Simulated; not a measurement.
## ESR parameters of Ba2CuTeO6

Aim: the g tensor that the resonance of Ba2CuTeO6 should show, with the hyperfine coupling at the magnetic ion.

Main program and level: unnamed code; DFT, PBE+U, plane-wave PAW, PAW set soft_2, collinear spin, scalar-relativistic.

## 1. Starting point

It takes space group I4/m (No. 87, tetragonal). Conventional cell: a = 5.590 Å, b = 5.590 Å, c = 8.643 Å, α = 90.00°, β = 90.00°, γ = 90.00°. Nearest to Ba lie 12 O at 2.81 to 2.98 Å. Nearest to Te lie 6 O at 1.89 to 1.95 Å. Cu has 6 O at 2.01 to 2.43 Å nearest. Nearest to O lie 1 Te at 1.89 Å and 1 Cu at 2.43 Å and 4 Ba at 2.81 Å. Nearest to O lie 1 Te at 1.95 Å and 1 Cu at 2.01 Å and 4 Ba at 2.88 to 2.98 Å. Farther neighbours and most contacts between anions are not listed.

Structure file:

```cif
data_structure
_symmetry_space_group_name_H-M 'P 1'
_symmetry_Int_Tables_number 1
_cell_length_a 5.8566
_cell_length_b 5.8566
_cell_length_c 5.8566
_cell_angle_alpha 122.986
_cell_angle_beta 122.986
_cell_angle_gamma 84.902
_cell_volume 135.05
loop_
_atom_site_label
_atom_site_type_symbol
_atom_site_fract_x
_atom_site_fract_y
_atom_site_fract_z
_atom_site_occupancy
Ba1 Ba 0.25000 0.75000 0.50000 1
Ba2 Ba 0.75000 0.25000 0.50000 1
Te3 Te 0.50000 0.50000 0.00000 1
Cu4 Cu 0.00000 0.00000 0.00000 1
O5 O 0.71900 0.71900 0.00000 1
O6 O 0.28100 0.28100 0.00000 1
O7 O 0.73700 0.24400 0.98100 1
O8 O 0.75600 0.73700 0.49300 1
O9 O 0.26300 0.75600 0.01900 1
O10 O 0.24400 0.26300 0.50700 1
```

The structure is an entry of the Crystallography Open Database.

The primitive cell that is run holds one Cu ion, whose images are parallel to it.

## 2. Ground state and spin-orbit pass

One collinear run gives the spin density, also at the nuclei; a second pass then couples the two spin channels by spin-orbit coupling for several directions of the moment, which gives orbital moments and direction energies. U = 5 eV on Cu is meant to offset the tendency of semilocal functionals to spread the spin.

Input file input.yaml:

```yaml
crystal:
  lattice:
    - [-2.79515, 2.79515, 4.3213]
    - [2.79515, -2.79515, 4.3213]
    - [2.79515, 2.79515, -4.3213]
  atoms:
    - { symbol: Ba, position: [0.25, 0.75, 0.5] }
    - { symbol: Ba, position: [0.75, 0.25, 0.5] }
    - { symbol: Te, position: [0.5, 0.5, 0.0] }
    - { symbol: Cu, position: [0.0, 0.0, 0.0], spin: 1.0 }
    - { symbol: O, position: [0.719, 0.719, 0.0] }
    - { symbol: O, position: [0.281, 0.281, 0.0] }
    - { symbol: O, position: [0.737, 0.244, 0.981] }
    - { symbol: O, position: [0.756, 0.737, 0.493] }
    - { symbol: O, position: [0.263, 0.756, 0.019] }
    - { symbol: O, position: [0.244, 0.263, 0.507] }
magnetization:
  spin_polarized: true
kpoints:
  mp_grid: { grid: [5, 5, 5] }
scf:
  lower_state_search: "off"
  occupations: { method: fermi_dirac, width: 0.01 }
hamiltonian:
  xc: pbe
  hubbard: [{ species: Cu, l: d, u_eff: 5 }]
output:
  efg:
    contact_densities: true
    quadrupole_moments_barn: { Ba: 0.236, Cu: -0.22, O: -0.02558 }
  forces: true
  eigenstates:
    nscf_kmesh: { grid: [5, 5, 5] }
    top_band: c68
    magnetocrystalline_anisotropy:
      directions:
# [... lines on directions and stored grids left out ...]
```

Launch:

```sh
$ dft run input.yaml --threads 2 --pin off --max-ram 5120MiB --backend cpu --events-out ev --progress --plain --runs-dir out
```

Numbers of over 12 decimals in the logs are rounded to 6 here.

Output:

```text
[...]
Te, Ba: output.efg is read without spin–orbit coupling, which moves field gradients at and beside such atoms by some per cent and up to a factor of two; PAW files take it under magnetization.noncollinear and magnetization.spin_orbit
Engine: dft, x86_64-unknown-linux-gnu
Pseudopotentials: kind: paw
Pseudopotential: Ba, paw, valence charge 10, recommended cutoff 420 eV (normal), Ba.paw
Pseudopotential: Te, paw, valence charge 16, recommended cutoff 420 eV (normal), Te.paw
Pseudopotential: Cu, paw, valence charge 19, recommended cutoff 420 eV (normal), Cu.paw
Pseudopotential: O, paw, valence charge 6, recommended cutoff 420 eV (normal), O.paw
Functional definition: PBE
  parameter kappa = 0.804
  parameter beta = 0.066725
  exchange = pbe_x(kappa = kappa, mu = beta*pi^2/3)
  correlation = pbe_c(beta = beta)
Crystal: 10 atoms, lattice volume = 135.047 Å³
Basis set: ecut = 420 eV, 2655 PW (Γ), exchange–correlation on 80×80×80 points (8 copies of the dense FFT grid, shifted against one another)
Bands: 56, of which v1, the nominal top of the filled ones, is band 46 counted from 1 (45 counted from 0)
Symmetry: 8 space group operations
Space group: I4/m (ITA 87), of the structure as read, at distance tolerance 5.1e-5 Å
Magnetic group: BNS 87.75 (UNI 735), of the structure as read, at distance tolerance 5.1e-5 Å
k-points: 21 of 125
Non-local potential: Ba, projectors of the file, l = 0: 3, l = 1: 2, l = 2: 2, l = 3: 2
Non-local potential: Te, projectors of the file, l = 0: 2, l = 1: 2, l = 2: 2, l = 3: 2
Non-local potential: Cu, projectors of the file, l = 0: 3, l = 1: 2, l = 2: 3, l = 3: 1
Non-local potential: O, projectors of the file, l = 0: 2, l = 1: 2, l = 2: 1
PAW form: soft (Blöchl's): semilocal exchange-correlation on the pseudo side does not see the compensation charge
PAW one-centre angular grid: Ba, 194 points (default); XC on 64 Gauss nodes
PAW one-centre angular grid: Te, 590 points (default); XC on 64 Gauss nodes
PAW one-centre angular grid: Cu, 590 points (default); XC on 64 Gauss nodes
PAW one-centre angular grid: O, 110 points (default); XC on 64 Gauss nodes
Initial density: superposition of atomic densities (chi_scale 0.1, normalization cell, long waves kept (reshape's long-wave potential 0.00 eV rms))
Starting moments: Σ|m| = 1 μB on 1 of 10 sites
Initial wavefunctions: pseudopotential atomic-orbital guess
Functional: x = pbe(κ = 0.804, μ = 0.219515), c = pbe(β = 0.066725)
SCF iter   1: F=—  HF=-28913.357575 eV  |F-HF|=—  |Δ(HF+E_count)|=         —  Δρ=4.66e-2 (↑3.85e-2 ↓4.66e-2)  dr2=1.06e1  dr2_m=9.02e-1  M=0.600 μB ∫|m|=0.624 μB  β_m=0.30  ethr=3.10e-3  ⟨swp⟩=8.7  Hψ=12111  notcnv=0
preconditioner: auto → Kerker (q_TF=auto, 2.555 Å⁻¹)  [metal: Δε(μ)=0.018 eV  Ē_g=12.531 eV  σ=0.010 eV  W_gap=0.41  n_scr=34 (ndim 8)  ℏωp=26.5 eV  f_vac=0.000  D(μ)=2.74/eV (n_scr^D=14)]
spin=Collinear: Kerker preconditioning applied to the charge; magnetization (m = ρ↑ − ρ↓) channel mixes plain (no charge-response kernel on spin).
SCF iter   2: F=—  HF=-28912.381849 eV  |F-HF|=—  |Δ(HF+E_count)|=   9.76e-1  Δρ=2.88e-2 (↑2.88e-2 ↓2.84e-2)  dr2=6.75e0  dr2_m=2.06e-1  M=0.800 μB ∫|m|=0.826 μB  β_m=0.30  ethr=3.10e-3  ⟨swp⟩=3.1  Hψ=3146  notcnv=0  defer=175
SCF iter   3: F=—  HF=-28910.755052 eV  |F-HF|=—  |Δ(HF+E_count)|=    1.63e0  Δρ=1.57e-2 (↑1.15e-2 ↓1.57e-2)  dr2=1.46e0  dr2_m=9.24e-2  M=0.898 μB ∫|m|=0.925 μB  β_m=0.30  ethr=3.10e-3  ⟨swp⟩=5.7  Hψ=4319  notcnv=0  defer=176
SCF iter   4: F=—  HF=-28910.270336 eV  |F-HF|=—  |Δ(HF+E_count)|=   4.85e-1  Δρ=1.01e-2 (↑1.01e-2 ↓7.81e-3)  dr2=3.45e-1  dr2_m=3.58e-2  M=0.994 μB ∫|m|=1.028 μB  β_m=1.00  ethr=1.60e-3  ⟨swp⟩=5.3  Hψ=4947  notcnv=0  defer=154
SCF iter   5: F=—  HF=-28910.286970 eV  |F-HF|=—  |Δ(HF+E_count)|=   1.66e-2  Δρ=6.01e-3 (↑4.94e-3 ↓6.01e-3)  dr2=2.22e-1  dr2_m=2.91e-3  M=1.000 μB ∫|m|=1.063 μB  β_m=1.00  ethr=3.79e-4  ⟨swp⟩=3.8  Hψ=4669  notcnv=0  defer=154
SCF iter   6: F=—  HF=-28910.342840 eV  |F-HF|=—  |Δ(HF+E_count)|=   5.59e-2  Δρ=1.49e-2 (↑4.13e-3 ↓1.49e-2)  dr2=3.05e-1  dr2_m=4.05e-2  M=0.971 μB ∫|m|=1.031 μB  β_m=0.30  ethr=2.44e-4  ⟨swp⟩=4.6  Hψ=4421  notcnv=0  defer=162
SCF iter   7: F=—  HF=-28910.322986 eV  |F-HF|=—  |Δ(HF+E_count)|=   1.99e-2  Δρ=1.89e-3 (↑1.60e-3 ↓1.89e-3)  dr2=8.75e-3  dr2_m=1.15e-4  M=1.000 μB ∫|m|=1.066 μB  β_m=1.00  ethr=2.44e-4  ⟨swp⟩=2.8  Hψ=3927  notcnv=0  defer=151
SCF iter   8: F=—  HF=-28910.341651 eV  |F-HF|=—  |Δ(HF+E_count)|=   1.87e-2  Δρ=1.72e-3 (↑1.37e-3 ↓1.72e-3)  dr2=5.16e-3  dr2_m=1.38e-3  M=1.000 μB ∫|m|=1.070 μB  β_m=1.00  ethr=9.62e-6  ⟨swp⟩=3.9  Hψ=4773  notcnv=0  defer=153
SCF iter   9: F=—  HF=-28910.355541 eV  |F-HF|=—  |Δ(HF+E_count)|=   1.39e-2  Δρ=2.45e-3 (↑8.25e-4 ↓2.45e-3)  dr2=1.11e-2  dr2_m=1.14e-3  M=1.000 μB ∫|m|=1.071 μB  β_m=1.00  ethr=5.67e-6  ⟨swp⟩=3.0  Hψ=4527  notcnv=0  defer=151
SCF iter  10: F=—  HF=-28910.367613 eV  |F-HF|=—  |Δ(HF+E_count)|=   1.21e-2  Δρ=2.24e-3 (↑1.04e-3 ↓2.24e-3)  dr2=1.18e-2  dr2_m=4.77e-4  M=1.000 μB ∫|m|=1.070 μB  β_m=1.00  ethr=5.67e-6  ⟨swp⟩=3.4  Hψ=4255  notcnv=0  defer=151
[...]
Mixer restart at iter 13: flushing history
spin-set hold released at iteration 13 (site moments contracting): the magnetisation degrees of freedom join the quasi-Newton model from the next iteration; the mixer history was flushed
SCF iter  14: F=—  HF=-28910.382921 eV  |F-HF|=—  |Δ(HF+E_count)|=   1.74e-3  Δρ=5.30e-4 (↑1.87e-4 ↓5.30e-4)  dr2=3.24e-4  dr2_m=1.31e-4  M=1.000 μB ∫|m|=1.068 μB  β_m=0.65  ethr=7.47e-7  ⟨swp⟩=2.0  Hψ=4124  notcnv=0  defer=161
SCF iter  15: F=—  HF=-28910.385515 eV  |F-HF|=—  |Δ(HF+E_count)|=   2.59e-3  Δρ=8.42e-4 (↑3.11e-4 ↓8.42e-4)  dr2=6.79e-4  dr2_m=3.78e-4  M=1.000 μB ∫|m|=1.068 μB  β_m=0.58  ethr=3.56e-7  ⟨swp⟩=2.7  Hψ=4287  notcnv=0  defer=161
SCF iter  16: F=—  HF=-28910.386917 eV  |F-HF|=—  |Δ(HF+E_count)|=   1.40e-3  Δρ=1.08e-3 (↑2.02e-4 ↓1.08e-3)  dr2=1.99e-3  dr2_m=2.66e-4  M=1.000 μB ∫|m|=1.067 μB  β_m=0.74  ethr=3.56e-7  ⟨swp⟩=2.2  Hψ=4205  notcnv=0  defer=161
SCF iter  17: F=—  HF=-28910.386636 eV  |F-HF|=—  |Δ(HF+E_count)|=   2.81e-4  Δρ=1.04e-4 (↑9.44e-5 ↓1.04e-4)  dr2=9.00e-5  dr2_m=4.82e-7  M=1.000 μB ∫|m|=1.066 μB  β_m=0.78  ethr=3.56e-7  ⟨swp⟩=3.2  Hψ=4803  notcnv=0  defer=162
SCF iter  18: F=—  HF=-28910.386644 eV  |F-HF|=—  |Δ(HF+E_count)|=   7.21e-6  Δρ=9.31e-5 (↑5.68e-5 ↓9.31e-5)  dr2=2.61e-5  dr2_m=1.64e-6  M=1.000 μB ∫|m|=1.066 μB  β_m=0.89  ethr=9.90e-8  ⟨swp⟩=2.0  Hψ=4228  notcnv=0  defer=161
SCF iter  19: F=—  HF=-28910.386645 eV  |F-HF|=—  |Δ(HF+E_count)|=   1.72e-6  Δρ=3.98e-5 (↑3.21e-5 ↓3.98e-5)  dr2=5.81e-6  dr2_m=6.05e-8  M=1.000 μB ∫|m|=1.066 μB  β_m=0.88  ethr=2.87e-8  ⟨swp⟩=2.0  Hψ=3693  notcnv=0  defer=161
SCF iter  20: F=—  HF=-28910.386644 eV  |F-HF|=—  |Δ(HF+E_count)|=   1.12e-6  Δρ=2.34e-5 (↑1.53e-5 ↓2.34e-5)  dr2=1.58e-6  dr2_m=9.87e-8  M=1.000 μB ∫|m|=1.066 μB  β_m=0.81  ethr=6.39e-9  ⟨swp⟩=2.0  Hψ=3846  notcnv=0  defer=161
SCF iter  21: F=—  HF=-28910.386644 eV  |F-HF|=—  |Δ(HF+E_count)|=   1.06e-7  Δρ=1.55e-5 (↑4.62e-6 ↓1.55e-5)  dr2=5.65e-7  dr2_m=4.99e-8  M=1.000 μB ∫|m|=1.066 μB  β_m=0.91  ethr=1.74e-9  ⟨swp⟩=2.0  Hψ=3789  notcnv=0  defer=161
SCF iter  22: F=-28910.386644 eV  HF=-28910.386644 eV  |F-HF|=1.99e-8  |Δ(HF+E_count)|=   5.21e-8  Δρ=2.13e-6 (↑2.02e-6 ↓2.13e-6)  dr2=2.34e-8  dr2_m=1.38e-10  M=1.000 μB ∫|m|=1.066 μB  ethr=1.10e-10  ⟨swp⟩=20.4  Hψ=23403  notcnv=0
SCF 1 converged in 22 iterations: F = -28910.386644 eV  dr2 = 2.34e-8
  greatest PAW one-centre occupation: 1.000 electrons in one spin orbital (limit 2), on the Cu atom at site 3 (counted from 0), in its partial waves of l = 0
NSCF: frozen V_eff on 21 k-points
Magnetocrystalline anisotropy: 0 of 21 k-points coupled
Magnetocrystalline anisotropy: 21 of 21 k-points coupled
SCF converged after 22 iterations
Magnetization: 1.0000 μB (46.0000 up, 45.0000 down)
Absolute magnetization: 1.0517 μB (∫|ρ↑−ρ↓|, with the PAW one-centre terms)
Spin contamination: 0.0020 ħ² per cell (⟨S²⟩ above its minimum at these occupations)
Per-site moments (μB) at R_I (Å): [(-0.000573916, 1.158284), (-0.000573916, 1.158284), (0.0094184, 0.780751), (0.668860, 0.827288), (0.034239, 0.780751), (0.034239, 0.780751), (0.054430, 0.804476), (0.054430, 0.804476), (0.054430, 0.804476), (0.054430, 0.804476)]
Free energy (F): -28910.386644 eV
Harris-Foulkes:  -28910.386644 eV  (|F-HF|=1.99e-8)
Internal energy: -28910.386644 eV  (E = F + TS)
E sigma→0 (E₀):  -28910.386644 eV
Fermi energy:    10.647698 eV
[...]
--- Forces (eV/Å), atoms counted from 1 ---
  atom   1  Ba     0.00000000     0.00000000     0.00000000
  atom   2  Ba     0.00000000     0.00000000     0.00000000
  atom   3  Te    -0.00000000     0.00000000    -0.00000000
  atom   4  Cu    -0.00000000     0.00000000     0.00000000
  atom   5  O      0.00000000    -0.00000000     0.72223347
  atom   6  O      0.00000000     0.00000000    -0.72223347
  atom   7  O     -0.27029562     0.22139182     0.00000000
  atom   8  O      0.22139182     0.27029562     0.00000000
  atom   9  O      0.27029562    -0.22139182     0.00000000
  atom  10  O     -0.22139182    -0.27029562     0.00000000
  max |Σ_I F_I| component: 2.21e-16 eV/Å
--- PAW observables at the nuclei: V_zz in 10²¹ V/m², potentials from the cell's mean, atoms counted from 1 ---
[...]
atom   3  Te V_zz =   -12.103918   η = 0.0000   by run symmetry: allowed
            electrostatic potential = -8648.513765 V   contact ρ = 1468617.082475 e/Å³   contact ρ_s (e/Å³): all electrons +1.142284, valence +1.107178
  atom   4  Cu V_zz =   -18.124930   η = 0.0000   by run symmetry: allowed   C_q = +96.4169 MHz
            electrostatic potential = -3758.315594 V   contact ρ = 147543.271599 e/Å³   contact ρ_s (e/Å³): all electrons -1.307604, valence +0.865305
[...]
atom   7  O  V_zz =   +13.590237   η = 0.0724   by run symmetry: allowed   C_q = -8.4059 MHz
            electrostatic potential = -628.174035 V   contact ρ = 2157.451421 e/Å³   contact ρ_s (e/Å³): all electrons +0.509839, valence +0.579957
  atom   8  O  V_zz =   +13.590237   η = 0.0724   by run symmetry: allowed   C_q = -8.4059 MHz
            electrostatic potential = -628.174035 V   contact ρ = 2157.451421 e/Å³   contact ρ_s (e/Å³): all electrons +0.509839, valence +0.579957
  atom   9  O  V_zz =   +13.590237   η = 0.0724   by run symmetry: allowed   C_q = -8.4059 MHz
            electrostatic potential = -628.174035 V   contact ρ = 2157.451421 e/Å³   contact ρ_s (e/Å³): all electrons +0.509839, valence +0.579957
  atom  10  O  V_zz =   +13.590237   η = 0.0724   by run symmetry: allowed   C_q = -8.4059 MHz
            electrostatic potential = -628.174035 V   contact ρ = 2157.451421 e/Å³   contact ρ_s (e/Å³): all electrons +0.509839, valence +0.579957
--- Band table (eV; the first three rows and the last of 42) ---
[...]
Occupation matrices written to <dir>
```

Run time: 1.9 min. Hardware: 2 threads of Intel Xeon Platinum 8375C at 2.90GHz (Ice Lake), shared host; peak memory 0.93 GiB; 3.6 min of CPU time.

The cell carries 1.00 μB, S = 1/2 on each ion. Cu (atom 4) has 6 O at 2.01 to 2.43 Å round it and 0.67 μB in its sphere.

The spin-orbit pass, by direction of the magnetisation (its table summed over the atoms):

```tsv
direction	energy (meV)	orbital moment (μB)	on atom 4 (μB)
[1 0 0]	0.0000	0.0561	0.0571
[0 1 0]	0.0000	0.0561	0.0571
[0 0 1]	1.2485	0.1509	0.1621
[1 1 0]	0.0000	0.0561	0.0571
[1 0 1]	0.6214	0.1034	0.1095
[0 1 1]	0.6214	0.1034	0.1095
[1 1 1]	0.4136	0.0876	0.0921
```

With g(n) = 2.0023 + L(n)/S, L and S summed over the cell's ions (S = 1/2), fitted to a symmetric tensor and averaged over the point group, the principal values are:

```tsv
g	axis x	axis y	axis z
2.1145	1.00	0.00	0.00
2.1145	0.00	1.00	0.00
2.3042	0.00	0.00	1.00
```

For S = 1/2 there is no zero-field splitting, so the direction energies aren't used.

Contact couplings, A_iso = (4μ₀/3h) μB g_N μN ρ_s(0)/2S, with the ion's S:

```tsv
atom	nucleus	atoms with this value	A_iso (MHz)
3	¹²⁵Te	1	-240.4
4	⁶³Cu	1	-229.6
7	¹⁷O	4	-45.7
1	¹³⁷Ba	2	-3.5
5	¹⁷O	2	0.8
```

The ion's own value rests on core polarisation and comes out too small in this program at this level.

## 3. Cost against result

No level is known beforehand to be right for these quantities, so U and numerical settings are varied. Left out: PBE and LDA, where the moment isn't a whole number.

Times are on 2 threads of Intel Xeon Platinum 8375C at 2.90GHz (Ice Lake), shared host.

```tsv
run	mesh	time	moment (μB)	g₁	g₂	g₃	A_iso ⁶³Cu (MHz)	A_iso ¹²⁵Te (MHz)
PBE+U Cu 5 eV	5×5×5	1.9 min	1.00	2.1145	2.1145	2.3042	-229.6	-240.4
PBE+U Cu 7.5 eV	5×5×5	1.8 min	1.00	2.1336	2.1336	2.3363	-226.5	-286.4
PBE+U Cu 5 eV, coarser mesh	3×3×3	86 s	1.00	2.1136	2.1136	2.3037	-230.6	-200.2
```

## 4. What goes wrong with a bad setting

One setting is now spoilt on purpose, to see whether the program objects and how far the results move.

Edit input.yaml of step 2 so:

```diff
@@ -23,2 +23,3 @@
   occupations: { method: fermi_dirac, width: 0.01 }
+  max_iter: 5
 hamiltonian:
```

Output:

```text
[...]
Te, Ba: output.efg is read without spin–orbit coupling, which moves field gradients at and beside such atoms by some per cent and up to a factor of two; PAW files take it under magnetization.noncollinear and magnetization.spin_orbit
[... 11 set-up lines as in the run before ...]
Crystal: 10 atoms, lattice volume = 135.047 Å³
Basis set: ecut = 420 eV, 2655 PW (Γ), exchange–correlation on 80×80×80 points (8 copies of the dense FFT grid, shifted against one another)
[...]
SCF iter   3: F=—  HF=-28910.756121 eV  |F-HF|=—  |Δ(HF+E_count)|=    1.63e0  Δρ=1.57e-2 (↑1.14e-2 ↓1.57e-2)  dr2=1.43e0  dr2_m=9.26e-2  M=0.898 μB ∫|m|=0.924 μB  β_m=0.30  ethr=3.10e-3  ⟨swp⟩=12.9  Hψ=24771  notcnv=0
SCF iter   4: F=—  HF=-28910.274267 eV  |F-HF|=—  |Δ(HF+E_count)|=   4.82e-1  Δρ=1.00e-2 (↑1.00e-2 ↓7.80e-3)  dr2=3.48e-1  dr2_m=3.59e-2  M=0.994 μB ∫|m|=1.028 μB  β_m=1.00  ethr=1.57e-3  ⟨swp⟩=11.5  Hψ=22564  notcnv=0
SCF iter   5: F=—  HF=-28910.286981 eV  |F-HF|=—  |Δ(HF+E_count)|=   1.27e-2  Δρ=6.03e-3 (↑4.97e-3 ↓6.03e-3)  dr2=2.22e-1  dr2_m=2.87e-3  M=1.000 μB ∫|m|=1.063 μB  β_m=1.00  ethr=3.83e-4  ⟨swp⟩=8.1  Hψ=18048  notcnv=0
Occupation matrices written to <dir>
Error: did not converge after 5 iterations: dr2 = 2.22e-1 (threshold 1.00e-7), under the density mixer `msr1`, which `scf.mixing.algorithm: auto` chose by the deck's other keys (type `scf.mixing.algorithm: msr1` to keep it); raise `scf.max_iter`, which need not help a stalled SCF, or adjust the mixing (`scf.mixing`) or, under a smearing, its width (`scf.occupations.width`, in either direction: another width is another result); this SCF holds its density and magnetisation to the symmetry operations that it keeps, and cannot end on a state that breaks one of them: if the state sought breaks one, re-run with `crystal.symmetry.detect: [rest of the remark cut]
```

It took 11 s on 2 threads; peak memory 0.73 GiB.

The SCF did not converge, so its numbers describe nothing. The fault: the SCF is cut off. The fix: allow the SCF enough cycles.

## 5. Outcome

- spin: S = 1/2 on Cu (as for Cu²⁺ d⁹), 6 O at 2.01 to 2.43 Å
- g: ⊥ 2.1145, ∥ 2.3042
- A_iso on Te, atom 3: -240.4 MHz (¹²⁵Te)
- A_iso on Cu, atom 4: -229.6 MHz (⁶³Cu)
- A_iso on O, atom 7: -45.7 MHz (¹⁷O)
- A_iso on Ba, atom 1: -3.5 MHz (¹³⁷Ba)

What this shows: As a paramagnet of local spins, Ba2CuTeO6 has S = 1/2 on each ion and g = ⊥ 2.1145, ∥ 2.3042 (PBE+U Cu 5 eV); the run puts the contact coupling on Cu at -230 MHz. The shift is positive: in a shell more than half full the orbital moment adds to the spin. One large and two small shifts mark a hole in the d(x²−y²) orbital of a Jahn-Teller elongated octahedron. The mean g shift is +0.175 at U = 5 eV and +0.199 at U = 7.5 eV. The run with coarser mesh moves g by 0.0009. Over the levels the principal g values move by up to 0.0322. Forces of up to 0.7 eV/Å remain on the given positions, so the site's shape, and with it g and the couplings, may be off. Orbital moments are counted in the atomic spheres alone, and such calculations usually give late ions like this one too small a g shift. The contact coupling of a d ion comes from core polarisation, which the runs underestimate, at times by more than half, by the functional and perhaps by the program's treatment of the core; the orbital part of the hyperfine coupling isn't included. Contact couplings are scalar-relativistic, without spin-orbit terms, which matters on the heavy nuclei. The parallel pattern is a device, not a claim about the crystal's order. In it the couplings also hold the fields sent by neighbouring ions, which cancel in part in other patterns, so they aren't those of a dilute ion.

[Logs are printed without paths, hosts, clocks, repeated set-up lines and the standing remarks that a program may print on its own settings, such as how far it seeks lower states.]

[Hosts, paths, dates, database ids (printed as entryN), source tags and the programs' standing remarks are cut or masked in the printed files.]

[A later check with an all-electron program, on Mn²⁺ in one crystal, gave about the same coupling, so for Mn the shortfall against experiment is probably not the program's treatment of the core; other ions were not checked so.]
